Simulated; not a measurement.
# Charge state −1 of V_O in SiO2 (P3_121), part 2 of 2

How does the lattice of SiO2 (P3_121) respond to V_O at charge −1, and which states lie at the filling edge? The model is a cell of 54 host atoms with 1 O taken out.

Plane-wave PAW DFT, r2SCAN; relaxation and single points of a defect supercell at fixed charge in a uniform background.

So far: The structure; Relaxing the atoms, r2SCAN.

## (2) Relaxing the atoms, r2SCAN (continued)

Level of this step: plane-wave PAW DFT, r2SCAN; relaxation of all atoms of a defect supercell at fixed charge in a uniform background; PAW set soft_1.

The steps of the relaxation:

```csv
step,energy less that of the first step (eV),largest force component (eV/Å)
1,0.0000,5.1392
2,-2.0312,2.8034
3,-3.2564,0.5690
4,-3.5125,0.5476
5,-3.6004,0.4721
6,-3.6823,0.3944
7,-3.7244,0.3116
8,-3.7547,0.2471
9,-3.7817,0.1232
10,-3.7986,0.2081
11,-3.8025,0.1664
12,-3.8009,0.1652
13,-3.8088,0.0391
14,-3.8091,0.0104
```

Relaxation step 12 was tried and not accepted.

The atoms that moved most (Å, from the sites as typed, ahead of the random displacement, the mean shift of all atoms taken out):

```csv
atom,dx,dy,dz,length
O46,0.327,-0.230,-0.256,0.475
Si35,0.404,-0.178,-0.126,0.459
Si29,-0.238,0.131,0.066,0.280
O41,0.119,-0.162,0.188,0.275
O26,-0.178,0.140,0.042,0.230
O27,-0.085,0.116,-0.179,0.230
O42,0.184,-0.053,-0.080,0.207
Si5,-0.142,0.096,0.107,0.202
```

The largest force component ends at 0.0104 eV/Å, within the tolerance of 0.02 eV/Å. The energy fell by 3.81 eV, counted from the randomly displaced start.

The atoms nearest to the centre after the run:

```csv
atom,distance (Å)
Si35,1.251
Si29,1.404
O46,2.189
O26,2.411
O42,2.483
O45,2.616
O10,2.792
O49,2.796
```

Among the atoms that came to bonding distance: Si29–Si35 2.48 Å (from 3.06).

## (3) Single point

The relaxed structure is kept and the sampling changed to a 2×2×2 shifted mesh. This run also reports how far each state near the gap is spread, and the spin density at the nuclei.

The sampling is now a 2×2×2 shifted mesh.

Input file qm1_M1.point/input.yaml:

```yaml
crystal:
  checkpoint: "../qm1_M1.relax.run"
  host: checkpoint
total_charge: -1
basis:
  ecutwfc: 500
  xc_grid: 2
hamiltonian:
  xc: r2scan
  pseudopotentials: { kind: paw, paw: { folder: soft_1 } }
kpoints:
  mp_grid: { grid: [2, 2, 2], shift: [0.5, 0.5, 0.5] }
magnetization:
  spin_polarized: true
  initial_magnetization: 1
  spin_locking: { lock_magnetization: hard }
scf:
  occupations: { method: fermi_dirac, width: 0.01 }
  max_iter: 60
output:
  forces: true
  eigenvalues: true
  charged_corrections:
    epsilon: [2.49, 2.49, 2.52]
    static_epsilon: [4.64, 4.64, 4.86]
    defect_position: [0.480871, 0.374954, 0.558959]
  eigenstates: { localisation: true }
  populations: true
  efg: {}
  band_densities: [{ bands: [v1, v1] }, { bands: [c1, c1] }]
  write_density: true
  write_potential: true
  volumetric_format: npy
checkpoint:
  read: "../qm1_M1.relax.run"
  write: "../qm1_M1.point.run"
  compress: false
  write_wavefunctions: false
  write_every: 100000
```

Launch:

```bash
$ dft run input.yaml --threads 4 --pin off --max-ram 7536MiB --backend cpu --events-out ev --progress --plain --runs-dir out
```

Numbers of over 12 decimals in the logs are rounded to 6 here.

Log:

```text
[...]
crystal.checkpoint: the structure is that of <dir>, a `relax` run, at its step 14: its result, under r2scan at a charge of -1 e; 53 atoms read, 0 with a starting moment; crystal.structure_sha256 for this input is
[...]
Crystal: 53 atoms, lattice volume = 681.598 Å³
Basis set: ecut = 500 eV, 17319 PW (Γ), exchange–correlation on 128×128×160 points (8 copies of the dense FFT grid, shifted against one another)
Bands: 195, of which v1, the nominal top of the filled ones, is band 142 counted from 1 (141 counted from 0)
Symmetry: 1 space group operations
[...]
k-points: 4 of 8 (time reversal used)
[...]
Stability of the state it starts from, as read at its close in the collinear treatment: not read, because the mixer in use, unlike msr1, does not test its closes by its own steps (another_mixer); its run was given moments
Starting moments: Σ|m| = 1 μB on 53 of 53 sites; this step starts from the density that it was given
[...]
SCF iter   9: F=-31461.857399 eV  HF=-31461.857399 eV  |F-HF|=8.26e-10  |Δ(HF+E_count)|=   2.46e-9  Δρ=5.12e-7 (↑5.02e-7 ↓5.12e-7)  dr2=5.98e-9  dr2_τ=4.05e-11  dr2_m=1.09e-10  M=1.000 μB ∫|m|=1.126 μB  ethr=7.80e-12  ⟨swp⟩=9.0  Hψ=8533  notcnv=0
SCF 1 converged in 9 iterations: F = -31461.857399 eV  dr2 = 5.98e-9
[...]
this state was not tested for a lower state beside it, because the mixer in use, unlike msr1, does not test its closes by its own steps (another_mixer; see scf.mixing.algorithm and scf.lower_state_search)
SCF converged after 9 iterations
Magnetization: 1.0000 μB (142.0000 up, 141.0000 down)
Absolute magnetization: 1.1298 μB (∫|ρ↑−ρ↓|, with the PAW one-centre terms)
[...]
Per-site moments (μB) at R_I (Å): [(-7.989734745581543e-6, 0.664616), (2.0862357249941995e-5, 0.662216), (-1.2914378938747279e-5, 0.663719), [... 50 left out ...]
Free energy (F): -31461.857399 eV
[...]
Internal energy: -31461.857399 eV  (E = F + TS)
E sigma→0 (E₀):  -31461.857399 eV
Fermi energy:    8.053456 (↑ 8.102622, ↓ 6.061134) eV
[...]
--- Forces (eV/Å), atoms counted from 1 ---
  atom   1  Si     0.00134437    -0.00085239    -0.00063997
  atom   2  Si    -0.00115080     0.00511403     0.00055717
  [... 7 atoms left out ...]
  atom  10  O     -0.00229355    -0.01510393     0.00837025
  [... 12 atoms left out ...]
  atom  23  O      0.00623275     0.00384317    -0.00605121
  [... 2 atoms left out ...]
  atom  26  O      0.00605853    -0.00324558     0.00540452
  [... 2 atoms left out ...]
  atom  29  Si    -0.01673606     0.01865678    -0.01379256
  atom  30  Si     0.00220766     0.00239902    -0.01121287
  [... 4 atoms left out ...]
  atom  35  Si     0.00022426    -0.04668743     0.02355608
  [... 6 atoms left out ...]
  atom  42  O     -0.00687565    -0.00255442    -0.00667286
  [... 2 atoms left out ...]
  atom  45  O      0.01165852    -0.00370520    -0.00535305
  atom  46  O      0.01127296    -0.01318808     0.01358066
  [... 2 atoms left out ...]
  atom  49  O     -0.00132964     0.02353685    -0.00756041
  [... 4 atoms left out ...]
  max |Σ_I F_I| component: 6.56e-4 eV/Å
--- PAW observables at the nuclei: V_zz in 10²¹ V/m², potentials from the cell's mean, atoms counted from 1 ---
  [... 18 lines on atoms farther from the defect left out ...]
  atom  10  O  V_zz =    +7.258501   η = 0.3922   by run symmetry: allowed
            electrostatic potential = -619.809256 V   contact ρ = 2154.221943 e/Å³   contact ρ_s (e/Å³): all electrons +0.829563, valence +0.925006
  [... 24 lines on atoms farther from the defect left out ...]
  atom  23  O  V_zz =    +9.010754   η = 0.2088   by run symmetry: allowed
[...]
atom  26  O  V_zz =    +9.668518   η = 0.1558   by run symmetry: allowed
[...]
atom  29  Si V_zz =    -6.306122   η = 0.3949   by run symmetry: allowed
[...]
atom  30  Si V_zz =    -1.679181   η = 0.5830   by run symmetry: allowed
[...]
atom  35  Si V_zz =    -5.208886   η = 0.4253   by run symmetry: allowed
[...]
atom  42  O  V_zz =    +9.081750   η = 0.2715   by run symmetry: allowed
[...]
atom  45  O  V_zz =    +9.549997   η = 0.0886   by run symmetry: allowed
[...]
atom  46  O  V_zz =    +9.772333   η = 0.1546   by run symmetry: allowed
[...]
atom  49  O  V_zz =    +8.443279   η = 0.3027   by run symmetry: allowed
[...]
F Makov-Payne    = n/a  (the rows are of the electrons' constant alone; dft place-levels tells what screens the charge)
[...]
--- Band table (eV; the first three rows and the last of 8) ---
[...]
[... further k-points left out ...]
--- Löwdin populations: 53 sites ---
  site symbol       q [e]    m [muB]
     0     Si      2.2112     0.0004
     1     Si      2.2079     0.0009
  [... 7 atoms left out ...]
     9      O      6.7905     0.0708
  [... 12 atoms left out ...]
    22      O      6.7962     0.0009
  [... 2 atoms left out ...]
    25      O      6.7916     0.0015
  [... 2 atoms left out ...]
    28     Si      2.8431     0.3043
    29     Si      2.2226     0.0024
  [... 4 atoms left out ...]
    34     Si      2.9107     0.4254
  [... 6 atoms left out ...]
    41      O      6.7924     0.0059
  [... 2 atoms left out ...]
    44      O      6.7911     0.0010
    45      O      6.7902     0.0089
  [... 2 atoms left out ...]
    48      O      6.8029     0.0698
  [... 4 atoms left out ...]
  spilling = 0.013855 (of n_electrons = 283.000000)
--- Band densities, each state counted as filled ---
  window                                       electrons  max residual (eV)  cut levels
  bands: [v1, v1]                    1.000000 + 1.000000             4.1e-4           0
  bands: [c1, c1]                    1.000000 + 1.000000             3.7e-4           0
```

Wall time 2.7 min (4 threads of Arm Neoverse V2, shared host); peak memory 3.7 GiB.

In the SCF lines HF is the Harris–Foulkes energy and dr2 the Hartree energy of the density residual, in eV; the loop may stop once dr2 is under the threshold and the program's other checks hold. Hψ counts applications of the Hamiltonian.

Under r2SCAN at a 2×2×2 shifted mesh the largest force component on this structure is 0.05 eV/Å.

States next to the filling edge at the first k-point, on the run's own zero (eigenstates.tsv). The participation number counts the atoms that a state is spread over, of 53; bands count from 0.

```csv
spin,band,energy (eV),occupation,participation,largest share on,share
down,135,1.786,1.00,20.6,O26,0.11
down,136,1.855,1.00,13.4,O46,0.17
down,137,1.954,1.00,11.4,O42,0.16
down,138,2.021,1.00,8.6,O49,0.23
down,139,2.081,1.00,12.9,O26,0.15
down,140,3.280,1.00,6.0,Si29,0.27
down,141,8.910,0.00,8.6,Si35,0.25
down,142,9.537,0.00,20.4,Si35,0.13
down,143,9.838,0.00,33.1,Si35,0.09
down,144,10.229,0.00,41.3,O21,0.04
down,145,10.572,0.00,41.1,O53,0.04
up,136,1.827,1.00,14.8,O46,0.16
up,137,1.920,1.00,13.3,O42,0.16
up,138,1.986,1.00,9.6,O49,0.21
up,139,2.053,1.00,12.5,O26,0.17
up,140,2.860,1.00,7.3,Si29,0.22
up,141,7.260,1.00,4.8,Si35,0.34
up,142,9.207,0.00,13.0,Si35,0.20
up,143,9.664,0.00,42.9,Si35,0.04
up,144,10.186,0.00,40.3,Si29,0.04
up,145,10.525,0.00,42.8,O18,0.04
up,146,10.683,0.00,34.4,Si29,0.09
```

Under r2SCAN at the first k-point of a 2×2×2 shifted mesh, the highest filled state is spin up, spread over 5 of 53 atoms, and the lowest empty one, 1.65 eV above it, is spin down, spread over 9 of 53 atoms.

Löwdin populations of the atoms near the centre, and their excess over far atoms of the same element, which can also hold differences between inequivalent host sites (the log counts sites from 0):

```csv
atom,distance from the centre (Å),electrons,excess
Si35,1.25,2.911,0.702
Si29,1.40,2.843,0.635
O46,2.19,6.790,-0.008
O26,2.41,6.792,-0.006
O42,2.48,6.792,-0.006
O45,2.62,6.791,-0.007
O10,2.79,6.790,-0.008
O49,2.80,6.803,0.005
```

The largest moments in the atoms' spheres: Si35 0.06, O10 0.06, O49 0.06, Si29 0.05, O46 0.01, O42 0.01 μB.

Contact couplings A = (2/3) μ0 ge μB gN μN ρs / (2S h), for each element's most abundant magnetic isotope:

```csv
atom,isotope,distance from the centre (Å),contact spin density (e/Å³),A (MHz)
Si35,29Si,1.25,5.26,-693.0
Si29,29Si,1.40,4.82,-635.0
O49,17O,2.80,1.36,-122.0
O10,17O,2.79,0.830,-74.5
Si33,29Si,4.04,0.0969,-12.8
Si34,29Si,4.09,0.0783,-10.3
O25,17O,3.46,0.112,-10.0
O43,17O,3.61,0.106,-9.5
O45,17O,2.62,0.0842,-7.6
O53,17O,5.31,0.0802,-7.2
```

Spin density in the bc plane at fractional x = 0.481, through the centre, with atoms of Si and O within 0.45 Å of it.

Ten even steps from '0' (-0.02 e/Å³) to '9' (0.13 e/Å³), each cell a mean:
```
111111111111111111111111
111111111111111111111111
111111111111111111111111
111111111111111111111111
111111111111111111111111
111111122211111111111111
111112245521111111111111
111112369941111111111111
111112358721111111111111
111111112100111111111111
111110000000111111111111
111111112221111111111111
111111133322111111111111
111211123221111111111111
111111111111111111111111
111111111111111111111111
111111111111111111111111
111111111111111111111111
111111111111111111111111
111111111111111111111111
111111111111111111111111
111111111111111111111111
111111111111111111111111
111111111111111111111111
```
Columns run along b (8.5 Å), rows up along c (10.8 Å). Atoms in or near the plane, at fractional coordinates: Si at (0.00, 0.34), Si at (0.51, 0.17), O at (0.37, 0.06), O at (0.13, 0.45), Si at (0.98, 0.83), Si at (0.46, 0.66), O at (0.10, 0.94).

Electrostatic potential energy in the bc plane at fractional x = 0.481, through the centre, with atoms of Si and O within 0.45 Å of it. With pseudopotentials it is smooth inside the atoms' cores, unlike the true potential.

Ten even steps from '_' (-32 eV) to '@' (10 eV), each cell a mean:
```
%%::____==**####%%@@@@@@@@@@@@@@@@@@@@@@@@@@@@@@
++..____==%%%%%%@@@@@@@@@@@@@@@@@@@@%%****%%##**
..----++%%@@@@@@@@@@@@@@@@@@@@@@@@@@##--==++::__
::..**%%@@@@@@@@@@@@@@@@@@@@@@@@@@@@@@##**--..++
__::##%%@@@@@@@@@@@@@@@@@@@@@@@@@@@@@@@@%%==__::
==**%%@@@@@@@@@@@@%%%%%%%%@@@@@@@@@@@@@@%%##++--
%%%%@@@@@@@@@@@@%%**--::==##@@@@@@@@@@@@@@@@%%%%
@@@@@@@@@@@@@@@@##..::::__==%%@@@@@@@@@@@@@@@@@@
@@@@@@@@@@@@@@@@##..::--..==##%%@@@@@@@@@@@@@@@@
@@@@@@@@@@@@@@@@%%++::::==**====##@@@@@@@@@@@@@@
@@@@@@@@%%%%##%%%%%%%%%%%%%%**++%%@@@@@@@@@@@@@@
@@@@##****##**##%%@@@@@@@@@@@@@@@@@@@@@@@@@@@@@@
%%**..__..**####%%@@@@@@@@@@@@@@@@@@@@@@@@@@@@@@
++==______**%%%%@@@@@@@@@@@@@@@@@@@@@@**++####**
__..--==**@@@@@@@@@@@@@@@@@@@@@@@@@@@@**==++::__
==__==%%@@@@@@@@@@@@@@@@@@@@@@@@@@@@@@@@##++..--
__..++%%@@@@@@@@@@@@@@@@@@@@@@@@@@@@@@@@%%**::__
++**%%@@@@@@@@@@@@@@%%##**##%%@@@@@@@@@@@@%%##++
%%%%@@@@@@@@@@@@@@##==....::++%%@@@@@@@@@@@@@@%%
@@@@@@@@@@@@@@@@%%**..::==..--##@@@@@@@@@@@@@@@@
@@@@@@@@@@@@@@@@##**::..::__==++++%%@@@@@@@@@@@@
@@@@@@@@@@%%%%++..__::----==##++==##@@@@@@@@@@@@
@@@@@@%%%%####--____..##%%%%%%%%%%@@@@@@@@@@@@@@
@@%%****##******----**@@@@@@@@@@@@@@@@@@@@@@@@@@
```
Columns run along b (8.5 Å; values clipped at the 3rd and 97th percentile), rows up along c (10.8 Å). Atoms in or near the plane, at fractional coordinates: Si at (0.00, 0.34), Si at (0.51, 0.17), O at (0.37, 0.06), O at (0.13, 0.45), Si at (0.98, 0.83), Si at (0.46, 0.66), O at (0.10, 0.94).

Valence density in the bc plane at fractional x = 0.481, through the centre, with atoms of Si and O within 0.45 Å of it. It is the smooth field of the valence electrons, not physical close to the nuclei.

Ten steps, logarithmic in the rise over the least value, from '0' (0.0 e/Å³) to '9' (6.9 e/Å³), each cell a mean:
```
589964333321000011333212
589964211100000013566433
567642100000000013577543
344321000111100012455432
232100000123210001223322
332100001233321000001223
332100012333321000000122
111000123322233211000001
000001234432345542100000
000011234433457753100000
012222233332346653100000
135654333321123332111100
368985322210001111234322
469985321100000012466543
356763210000000002467643
234321000111100001345432
332210000122210000112232
332100001233321000000123
332100001233332211000012
121100012332223433100001
000000235554235665310000
000012468975335675310000
112222479985323454210000
346543467763111222111001
```
Columns run along b (8.5 Å), rows up along c (10.8 Å). Atoms in or near the plane, at fractional coordinates: Si at (0.00, 0.34), Si at (0.51, 0.17), O at (0.37, 0.06), O at (0.13, 0.45), Si at (0.98, 0.83), Si at (0.46, 0.66), O at (0.10, 0.94).

## (4) Results

* charge: −1
* total moment: 1.00 μB, locked in the input
* energy gained in the first finished relaxation of this state as set up: 3.81 eV, from the randomly displaced start
* largest displacement from the ideal sites: 0.47 Å
* atoms nearest to the centre: Si 1.25, Si 1.40, O 2.19, O 2.41, O 2.48, O 2.62 Å
* highest filled state at the first k-point: spin up, spread over 5 of 53 atoms
* lowest empty state at the first k-point: 1.65 eV above it, spin down, spread over 9 of 53 atoms
* largest contact hyperfine coupling: -693 MHz (29Si, Si35)

In words: At charge −1 the cell relaxes by 3.81 eV from its start (a figure that depends in part on that start) in its first finished relaxation; after the last one (r2SCAN) atoms stand up to 0.47 Å from the ideal sites; at the first k-point the highest filled state is spread over 5 of 53 atoms and the lowest empty one lies 1.65 eV above it. The energy fell by 3.809 eV from the randomly displaced start; against the sites as typed, O46 ends farthest off, by 0.47 Å, once the mean shift is taken out. Limits: the images are only 8.5 Å apart; r2SCAN makes the gap too small and tends to spread out bound carriers.

[Logs are printed without paths, hosts, clocks, repeated set-up lines and the standing remarks that a program may print on its own settings, such as how far it seeks lower states.]

[Hosts, paths, dates, database ids (printed as entryN), source tags and the programs' standing remarks are cut or masked in the printed files.]

[A defect's name tells the site on which it was built; relaxed atoms can leave that site.]

[For some hosts the program warned that the k-mesh of the response run may be too coarse for force constants and the static dielectric constant; such warnings are not shown here.]
